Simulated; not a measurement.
## Sensitivity of the G0W0 gap of LaZn3P3 (P6_3/mmc)

A base run on LaZn3P3 (P6_3/mmc), then changed inputs.

Program: an electronic-structure code. Level of theory: G0W0 on r2SCAN, plane waves, PAW; PAW set soft_1. Results are calculated unless marked as measured.

### Step 1. The starting structure

Symmetry: P6_3/mmc, No. 194, hexagonal system. Conventional cell: a = 4.049 Å, b = 4.049 Å, c = 20.184 Å, α = 90.00°, β = 90.00°, γ = 120.00°. La has 6 P at 2.96 Å nearest. Nearest to Zn lie 3 P at 2.34 Å. Zn has 4 P at 2.40 to 2.48 Å nearest. Nearest to P lie 3 Zn at 2.48 Å and 3 La at 2.96 Å. Nearest to P lie 5 Zn at 2.34 to 2.40 Å. Farther neighbours are not listed.

As a file:

```cif
data_structure
_symmetry_space_group_name_H-M 'P6_3/mmc'
_symmetry_Int_Tables_number 194
_cell_length_a 4.0490
_cell_length_b 4.0490
_cell_length_c 20.1838
_cell_angle_alpha 90.000
_cell_angle_beta 90.000
_cell_angle_gamma 120.000
_cell_volume 286.57
loop_
_atom_site_label
_atom_site_type_symbol
_atom_site_symmetry_multiplicity
_atom_site_Wyckoff_symbol
_atom_site_fract_x
_atom_site_fract_y
_atom_site_fract_z
_atom_site_occupancy
La1 La 2 a 0.00000 0.00000 0.50000 1
Zn1 Zn 2 d 0.66667 0.33333 0.25000 1
Zn2 Zn 4 f 0.66667 0.33333 0.63116 1
P1 P 4 f 0.66667 0.33333 0.08964 1
P2 P 2 c 0.66667 0.33333 0.75000 1
```

The cell and positions are those that the Materials Project relaxed with its own functionals (PBE, PBE+U or r2SCAN), kept fixed. Spin-orbit coupling is left out unless a step names it.

### Step 2. The base run: 6×6×1 mesh, 500 empty bands, screening to 84 eV, PAW set soft_1 files

Now the one-shot GW correction: screening in the RPA, then the self-energy of the levels asked for. This step takes PAW set soft_1 files.

The input, input.yaml:

```yaml
crystal:
  lattice:
    - [4.049012186, 0.0, 0.0]
    - [-2.024506093, 3.5065474133, 0.0]
    - [0.0, 0.0, 20.18381147]
  atoms:
    - { symbol: La, position: [0.0, 0.0, 0.5] }
    - { symbol: La, position: [0.0, 0.0, 0.0] }
    - { symbol: Zn, position: [0.66666667, 0.33333333, 0.25] }
    - { symbol: Zn, position: [0.33333333, 0.66666667, 0.75] }
    - { symbol: Zn, position: [0.66666667, 0.33333333, 0.63115875] }
    - { symbol: Zn, position: [0.33333333, 0.66666667, 0.36884125] }
    - { symbol: Zn, position: [0.33333333, 0.66666667, 0.13115875] }
    - { symbol: Zn, position: [0.66666667, 0.33333333, 0.86884125] }
    - { symbol: P, position: [0.66666667, 0.33333333, 0.08963959] }
    - { symbol: P, position: [0.33333333, 0.66666667, 0.91036041] }
    - { symbol: P, position: [0.33333333, 0.66666667, 0.58963959] }
    - { symbol: P, position: [0.66666667, 0.33333333, 0.41036041] }
    - { symbol: P, position: [0.66666667, 0.33333333, 0.75] }
    - { symbol: P, position: [0.33333333, 0.66666667, 0.25] }
kpoints:
  mp_grid: { grid: [6, 6, 1] }
hamiltonian:
  xc: r2scan
  pseudopotentials: { kind: paw, paw: { folder: soft_1 } }
scf:
  occupations: { method: fixed }
gw:
  n_empty_bands: 500
  ecut_chi: 84
  qp_bands: [v4, c4]
  qp_kpoints: band_edges
  screening: { model: contour_deformation }
```

Started as:

```sh
$ dft run input.yaml --threads 3 --pin off --max-ram 92160MiB --backend cuda --events-out ev --progress --plain --runs-dir out --devices 1 --max-vram 13GiB
```

Numbers of over 12 decimals in the logs are rounded to 6 here.

What it wrote:

```text
GPUs: using 1 of 1 available (devices: 1).
Engine: dft, x86_64-unknown-linux-gnu
Pseudopotentials: kind: paw
Pseudopotential: La, paw, valence charge 11, recommended cutoff 500 eV (meta_gga), soft_1/La.paw
Pseudopotential: Zn, paw, valence charge 12, recommended cutoff 500 eV (meta_gga), soft_1/Zn.paw
Pseudopotential: P, paw, valence charge 5, recommended cutoff 500 eV (meta_gga), soft_1/P.paw
Functional definition: r2SCAN
  parameter k0 = 0.174
  parameter k1 = 0.065
  parameter a1 = 4.9479
  exchange = r2scan_x(k0 = k0, k1 = k1, a1 = a1)
  correlation = r2scan_c
device memory: the entry about to start is reckoned to put 4.2 GiB on a device that reports 47.8 GiB free (of which the cap on the GPU budget leaves the run 13.0 GiB)
GPU FFT provider: cuFFT
GPU libraries: cuBLAS 13.8.2, cuFFT 12.4.0, cuSOLVER 12.3.4
Crystal: 14 atoms, lattice volume = 286.571 Å³
Basis set: ecut = 500 eV, 7303 PW (Γ), exchange–correlation on 120×120×600 points (64 copies of the dense FFT grid, shifted against one another)
Bands: 76, of which v1, the nominal top of the filled ones, is band 62 counted from 1 (61 counted from 0)
Symmetry: 24 space group operations
Space group: P63/mmc (ITA 194), of the structure as read, at distance tolerance 6.6e-5 Å
k-points: 7 of 36
Non-local potential: La, projectors of the file, l = 0: 3, l = 1: 2, l = 2: 2, l = 3: 3
Non-local potential: Zn, projectors of the file, l = 0: 2, l = 1: 2, l = 2: 3, l = 3: 1
Non-local potential: P, projectors of the file, l = 0: 2, l = 1: 2, l = 2: 1
PAW form: soft (Blöchl's): semilocal exchange-correlation on the pseudo side does not see the compensation charge
PAW frozen core: La, regenerated for the run's functional (the file was generated under x = pbe(κ = 0.804, μ = 0.219515), c = pbe(β = 0.066725))
PAW frozen core: Zn, regenerated for the run's functional (the file was generated under x = pbe(κ = 0.804, μ = 0.219515), c = pbe(β = 0.066725))
PAW frozen core: P, regenerated for the run's functional (the file was generated under x = pbe(κ = 0.804, μ = 0.219515), c = pbe(β = 0.066725))
PAW one-centre angular grid: La, 974 points (default); XC on 160 Gauss nodes
PAW one-centre angular grid: Zn, 590 points (default); XC on 160 Gauss nodes
PAW one-centre angular grid: P, 302 points (default); XC on 160 Gauss nodes
Initial density: superposition of atomic densities (chi_scale 0.1, normalization cell, long waves kept (reshape's long-wave potential 0.53 eV rms))
Initial wavefunctions: pseudopotential atomic-orbital guess
GPU buffer pool allocated for 135000 grid points (all kernels)
GPU transforms: local potential and band sums: pruned to the plane-wave sphere, on 30×30×150
Functional: x = r2scan, c = r2scan; τ floored in thin density (d = 2e-4 eV/Å³)
[...]
E_nonlocal   = 5309.740326
  E_hartree    = 5309.994134
  E_xc         = -1100.003664
  E_vxc        = -1017.233102  (∫ρ·V_xc dr)
  E_paw        = -25764.782094  (= ΣΔE_a)
  E_vpaw       = -2797.934726  (= ΣTr[D̂ρ^β])
  E_aug_tail   = 0.000424  (compensation charges beyond the density's cutoff)
  E_vtau       = 48.457831  (kinetic-family band-sum trace: ∫τ·v_τ [+ j·A + Jᵃ·Aᵃ] dr)
  E_ewald      = -8701.969307
  E_core_change = -1.504309  (= ΣΔE_core)
  E_smearing   = -0.000000  (= −TS)
  E_closure    = 0.000000  (closes the sum)
  Σ components = -37049.315078   (vs F -37049.315078, Δ=0.00e0)
--- Band table (eV; the first three rows and the last of 7) ---
  k-point 0: bands = [... 58 lower, 8.4775, 8.4775, 8.6653, 8.6653, 10.0201, 10.0527, 10.3578, 10.4185, ... 10 higher]
  k-point 1: bands = [... 58 lower, 7.7385, 7.9204, 8.0842, 8.2886, 9.8562, 9.8819, 10.3670, 10.7019, ... 10 higher]
  k-point 2: bands = [... 58 lower, 7.0055, 7.4844, 7.5565, 7.7540, 9.2666, 9.4818, 10.5839, 10.6560, ... 10 higher]
  k-point 6: bands = [... 58 lower, 6.4079, 6.5575, 6.9584, 6.9584, 10.4918, 10.4918, 10.6031, 10.6031, ... 10 higher]
--- G₀W₀: contour deformation, 8 samples at zero and on the imaginary axis and 2 off it, 36 q-points, 500 empty bands' worth ---
  eigenvalues of the whole cell's RPA ε∞ on this k-mesh (on a slab, of 1 + 4πα/V) = 11.5349, 12.7105, 12.7105; static W/v taken at q = 0 is 0.081488
  gw.qp_kpoints: band_edges: 6 of 7 stored k-points solved, in 1 pass; an edge of the gap read off the rows below is read off those points alone
    valence top: of the k-points left out ik 6 came nearest to being solved in a further pass, in band 61 (counted from 1, as in the quasiparticle table): it holds the edge there only if its correction is more favourable than any solved in that band by at least 1.643 eV; those differ by 0.173 eV
    conduction bottom: of the k-points left out ik 6 came nearest to being solved in a further pass, in band 66 (counted from 1, as in the quasiparticle table): it holds the edge there only if its correction is more favourable than any solved in that band by at least 1.682 eV; those differ by 1.162 eV
    ik  band        ε_KS         Σx   Σc(E_QP)       V_xc       Z   E_QP_lin       E_QP  E_QP is
     0    59      8.4775   -19.6112     1.8880   -17.4359  0.7657     8.1890     8.1901  root
     0    60      8.4775   -19.6112     1.8880   -17.4359  0.7657     8.1890     8.1901  root
     0    61      8.6653   -19.9277     1.6760   -18.0794  0.7644     8.4927     8.4931  root
     0    62      8.6653   -19.9277     1.6760   -18.0794  0.7644     8.4927     8.4931  root
     0    63     10.0201    -9.6215    -3.7596   -13.6284  0.7768    10.2682    10.2674  root
     0    64     10.0527   -11.1717    -4.2524   -16.0733  0.7643    10.7098    10.7019  root
     0    65     10.3578   -12.5100    -5.5125   -19.2132  0.7331    11.5940    11.5484  root
     0    66     10.4185    -8.6268    -4.0323   -12.8339  0.7670    10.5938    10.5933  root
[...]
5    63      9.7016    -9.4110    -4.1177   -13.8579  0.7656    10.0327    10.0308  root
     5    64      9.9530   -10.5932    -4.4079   -15.5606  0.7544    10.5191    10.5125  root
     5    65     10.5356   -13.0694    -6.3621   -20.9207  0.7190    12.1049    12.0248  root
     5    66     10.5925   -12.6971    -6.0582   -20.0918  0.7244    12.0138    11.9290  root
[key lines of the parts left out:]
SCF converged after 13 iterations
Free energy (F): -37049.315078 eV
Fermi energy:    8.665341 eV
```

The job ended after 46 s (1 × NVIDIA H100 80GB HBM3 (shared by 6 runs) with 3 threads of AMD EPYC 7R13 (Zen 3), shared host; peak memory 2.5 GiB).

The column dr2 measures how far the density is from self-consistency, as an energy; F and HF (Harris–Foulkes) agree once it is small.

Numbers from this step:

```yaml
bands_summed: 562
rpa_eps_infinity_on_this_mesh_eigenvalues: 11.53, 12.71, 12.71
plane_waves_in_the_screening_matrix: 445
q_points_in_the_mesh: 36
g0w0_gap_on_the_mesh: 0.6031 eV
k_of_the_valence_top: 0, 0, 0
k_of_the_conduction_bottom: 0, -0.5, 0
starting_gap_on_the_mesh: 0.3771 eV
z_at_the_valence_top: 0.7644
z_at_the_conduction_bottom: 0.7764
least_direct_g0w0_gap_on_the_computed_points: 1.709 eV
```

The gap on the mesh goes from 0.38 eV to 0.60 eV, a correction of +0.23 eV. Between the two edge states, bare exchange in place of the xc potential would open the gap by 5.32 eV, and correlation takes back 5.10 eV.

### Step 3. Variant: accuracy level

input.yaml, as its differences from that of step 2:

```diff
@@ -28,4 +28,4 @@
 gw:
-  n_empty_bands: 500
-  ecut_chi: 84
+  n_empty_bands: 650
+  ecut_chi: 100
   qp_bands: [v4, c4]
@@ -33 +33,2 @@
   screening: { model: contour_deformation }
+accuracy: low
```

What it wrote:

```text
settings of this run that can trade accuracy for cost: accuracy: low. Do not mix this run's numbers with those of runs without the same settings; the input reference describes each key
GPUs: using 1 of 1 available (devices: 1).
[...]
GPU FFT provider: cuFFT
GPU libraries: cuBLAS 13.8.2, cuFFT 12.4.0, cuSOLVER 12.3.4
Crystal: 14 atoms, lattice volume = 286.571 Å³
Basis set: ecut = 500 eV, 7303 PW (Γ), exchange–correlation on 90×90×450 points (27 copies of the dense FFT grid, shifted against one another)
Bands: 76, of which v1, the nominal top of the filled ones, is band 62 counted from 1 (61 counted from 0)
[... 1 set-up line as in the run before ...]
[...]
k-points: 7 of 36
[...]
GPU buffer pool allocated for 135000 grid points (all kernels)
[...]
SCF iter   1: F=—  HF=-37059.459374 eV  |F-HF|=—  |Δ(HF+E_count)|=         —  Δρ=8.47e-2  dr2=1.82e2  dr2_τ=5.54e-1  ethr=3.10e-3  ⟨swp⟩=5.1  Hψ=2226  notcnv=0  defer=54
[...]
SCF iter  13: F=-37049.315082 eV  HF=-37049.315082 eV  |F-HF|=8.66e-10  |Δ(HF+E_count)|=   1.66e-7  Δρ=2.97e-6  dr2=3.23e-8  dr2_τ=5.66e-10  ethr=8.06e-11  ⟨swp⟩=18.7  Hψ=3702  notcnv=0
SCF 1 converged in 13 iterations: F = -37049.315082 eV  dr2 = 3.23e-8
[...]
NSCF: frozen V_eff on 7 k-points
[...]
G₀W₀ screening: q 1/7
[... further progress lines ...]
[...]
SCF converged after 13 iterations
Free energy (F): -37049.315082 eV
[...]
Internal energy: -37049.315082 eV  (E = F + TS)
E sigma→0 (E₀):  -37049.315082 eV
Fermi energy:    8.665341 eV
[...]
--- Band table (eV; the first three rows and the last of 7) ---
  k-point 0: bands = [... 58 lower, 8.4775, 8.4775, 8.6653, 8.6653, 10.0201, 10.0527, 10.3578, 10.4185, ... 10 higher]
  k-point 1: bands = [... 58 lower, 7.7385, 7.9204, 8.0842, 8.2886, 9.8562, 9.8819, 10.3670, 10.7019, ... 10 higher]
  k-point 2: bands = [... 58 lower, 7.0055, 7.4844, 7.5565, 7.7540, 9.2666, 9.4818, 10.5839, 10.6560, ... 10 higher]
  k-point 6: bands = [... 58 lower, 6.4079, 6.5575, 6.9584, 6.9584, 10.4918, 10.4918, 10.6031, 10.6031, ... 10 higher]
[...]
`?` marks the rows in doubt; gw_qp.tsv's column doubts and the gw_qp event give each row's grounds
[...]
0    59      8.4775   -19.6112     1.8344   -17.4359  0.7649     8.1350     8.1366  root
     0    60      8.4775   -19.6112     1.8344   -17.4359  0.7649     8.1350     8.1366  root
     0    61      8.6653   -19.9277     1.6191   -18.0794  0.7635     8.4355     8.4362  root
     0    62      8.6653   -19.9277     1.6191   -18.0794  0.7635     8.4355     8.4362  root
     0    63     10.0201    -9.6215    -3.8233   -13.6284  0.7764    10.2042    10.2037  root
     0    64     10.0527   -11.1717    -4.3161   -16.0733  0.7637    10.6445    10.6381  root
     0    65     10.3578   -12.5100    -5.5775   -19.2132  0.7322    11.5227    11.4835  root
     0    66     10.4185    -8.6268    -4.0958   -12.8339  0.7667    10.5300    10.5297  root
[...]
2    65     10.5839   -12.7765    -6.4278   -20.5570  0.7180    12.0248    11.9367  root ?
[...]
5    63      9.7016    -9.4110    -4.1730   -13.8579  0.7651     9.9768     9.9755  root
     5    64      9.9530   -10.5932    -4.4666   -15.5606  0.7537    10.4590    10.4538  root
     5    65     10.5356   -13.0694    -6.4343   -20.9207  0.7177    12.0279    11.9525  root
     5    66     10.5925   -12.6971    -6.1168   -20.0918  0.7232    11.9340    11.8704  root
```

It took 95 s on 1 × NVIDIA H100 80GB HBM3 (shared by 6 runs) with 3 threads; peak memory 2.7 GiB.

The G0W0 gap on the mesh is 0.615 eV.

Against the base:

| setting | base | variant |
| --- | --- | --- |
| empty bands | 500 | 650 |
| screening cutoff (eV) | 84 | 100 |
| accuracy | - | low |

| quantity | variant | base |
| --- | --- | --- |
| starting gap on the mesh | 0.377 | 0.377 |
| G0W0 gap on the mesh | 0.615 | 0.603 |
| least direct G0W0 gap on the computed points | 1.729 | 1.709 |
| Z at the valence top | 0.763 | 0.764 |
| Z at the conduction bottom | 0.776 | 0.776 |

### Step 4. Variant: larger pair-density box

input.yaml, as its differences from that of step 3:

```diff
@@ -33,2 +33,2 @@
   screening: { model: contour_deformation }
-accuracy: low
+  ecutfock_ratio: 2
```

What it wrote:

```text
GPUs: using 1 of 1 available (devices: 1).
[...]
GPU FFT provider: cuFFT
GPU libraries: cuBLAS 13.8.2, cuFFT 12.4.0, cuSOLVER 12.3.4
Crystal: 14 atoms, lattice volume = 286.571 Å³
Basis set: ecut = 500 eV, 7303 PW (Γ), exchange–correlation on 120×120×600 points (64 copies of the dense FFT grid, shifted against one another)
Bands: 76, of which v1, the nominal top of the filled ones, is band 62 counted from 1 (61 counted from 0)
[... 1 set-up line as in the run before ...]
[...]
k-points: 7 of 36
[...]
GPU buffer pool allocated for 135000 grid points (all kernels)
[...]
SCF iter   1: F=—  HF=-37059.459369 eV  |F-HF|=—  |Δ(HF+E_count)|=         —  Δρ=8.47e-2  dr2=1.82e2  dr2_τ=5.54e-1  ethr=3.10e-3  ⟨swp⟩=5.1  Hψ=2226  notcnv=0  defer=54
[...]
SCF iter  13: F=-37049.315078 eV  HF=-37049.315078 eV  |F-HF|=8.59e-10  |Δ(HF+E_count)|=   1.66e-7  Δρ=2.97e-6  dr2=3.23e-8  dr2_τ=5.66e-10  ethr=8.06e-11  ⟨swp⟩=18.7  Hψ=3702  notcnv=0
SCF 1 converged in 13 iterations: F = -37049.315078 eV  dr2 = 3.23e-8
[...]
G₀W₀ screening: q 1/7
[... further progress lines ...]
[...]
SCF converged after 13 iterations
Free energy (F): -37049.315078 eV
[...]
Internal energy: -37049.315078 eV  (E = F + TS)
E sigma→0 (E₀):  -37049.315078 eV
Fermi energy:    8.665341 eV
[...]
--- Band table (eV; the first three rows and the last of 7) ---
  k-point 0: bands = [... 58 lower, 8.4775, 8.4775, 8.6653, 8.6653, 10.0201, 10.0527, 10.3578, 10.4185, ... 10 higher]
  k-point 1: bands = [... 58 lower, 7.7385, 7.9204, 8.0842, 8.2886, 9.8562, 9.8819, 10.3670, 10.7019, ... 10 higher]
  k-point 2: bands = [... 58 lower, 7.0055, 7.4844, 7.5565, 7.7540, 9.2666, 9.4818, 10.5839, 10.6560, ... 10 higher]
  k-point 6: bands = [... 58 lower, 6.4079, 6.5575, 6.9584, 6.9584, 10.4918, 10.4918, 10.6031, 10.6031, ... 10 higher]
[...]
0    59      8.4775   -19.6112     1.8343   -17.4359  0.7649     8.1348     8.1365  root
     0    60      8.4775   -19.6112     1.8343   -17.4359  0.7649     8.1348     8.1365  root
     0    61      8.6653   -19.9277     1.6190   -18.0794  0.7635     8.4354     8.4361  root
     0    62      8.6653   -19.9277     1.6190   -18.0794  0.7635     8.4354     8.4361  root
     0    63     10.0201    -9.6215    -3.8235   -13.6284  0.7763    10.2040    10.2035  root
     0    64     10.0527   -11.1717    -4.3163   -16.0733  0.7637    10.6443    10.6380  root
     0    65     10.3578   -12.5100    -5.5780   -19.2132  0.7320    11.5223    11.4830  root
     0    66     10.4185    -8.6268    -4.0960   -12.8339  0.7665    10.5298    10.5295  root
[...]
5    63      9.7016    -9.4110    -4.1732   -13.8579  0.7650     9.9766     9.9753  root
     5    64      9.9530   -10.5932    -4.4668   -15.5606  0.7536    10.4588    10.4536  root
     5    65     10.5356   -13.0694    -6.4323   -20.9207  0.7177    12.0277    11.9545  root
     5    66     10.5925   -12.6971    -6.1179   -20.0918  0.7232    11.9337    11.8693  root
```

Run time: 80 s. Hardware: 1 × NVIDIA H100 80GB HBM3 (shared by 6 runs) with 3 threads; peak memory 2.9 GiB.

The G0W0 gap on the mesh is 0.615 eV.

Against the base:

| setting | base | variant |
| --- | --- | --- |
| empty bands | 500 | 650 |
| screening cutoff (eV) | 84 | 100 |
| ecutfock ratio | - | 2 |

| quantity | variant | base |
| --- | --- | --- |
| starting gap on the mesh | 0.377 | 0.377 |
| G0W0 gap on the mesh | 0.615 | 0.603 |
| least direct G0W0 gap on the computed points | 1.729 | 1.709 |
| Z at the valence top | 0.763 | 0.764 |
| Z at the conduction bottom | 0.776 | 0.776 |

### Step 5. Outcome

- base: 0.60 eV, 46 s
- accuracy level: 0.62 eV, 95 s
- larger pair-density box: 0.62 eV, 80 s

In words: Accuracy level: the gap moves by +0.01 eV and the time by a factor of 2.1. The variant differs from the base in empty bands, screening cutoff and accuracy together, so the change can't be laid to one of them. Larger pair-density box: the gap moves by +0.01 eV. The variant differs from the base in empty bands, screening cutoff and ecutfock ratio together, so the change can't be laid to one of them. All runs here use a coarse mesh and modest cutoffs; they test settings and are not final values. The 6×6×1 mesh is coarse for this cell (its supercell is 20 Å along the shortest edge). The RPA ε∞ on it, from the r2SCAN start, is 11.53 and 12.71; such meshes misread the long-range screening, most where the gap is narrow. Empty 4f levels lie among the conduction bands. Their place in the start is unsure; it enters the screening, and the edge itself where they lie low. The many-body steps are scalar-relativistic: spin-orbit coupling is not in them.

[Paths, hosts, dates, memory and timing lines, banners, echoed tables and standing remarks are left out of the program output.]

[Logs are printed without paths, hosts, clocks, repeated set-up lines and the standing remarks that a program may print on its own settings, such as how far it seeks lower states.]

[Runs of the session that timed out or met a known fault of the program may be left out.]

[Cells called generated may have been cut or substituted from an entry of the Crystallography Open Database or the Materials Project.]

[Hosts, paths, dates, database ids (printed as entryN), source tags and the programs' standing remarks are cut or masked in the printed files.]
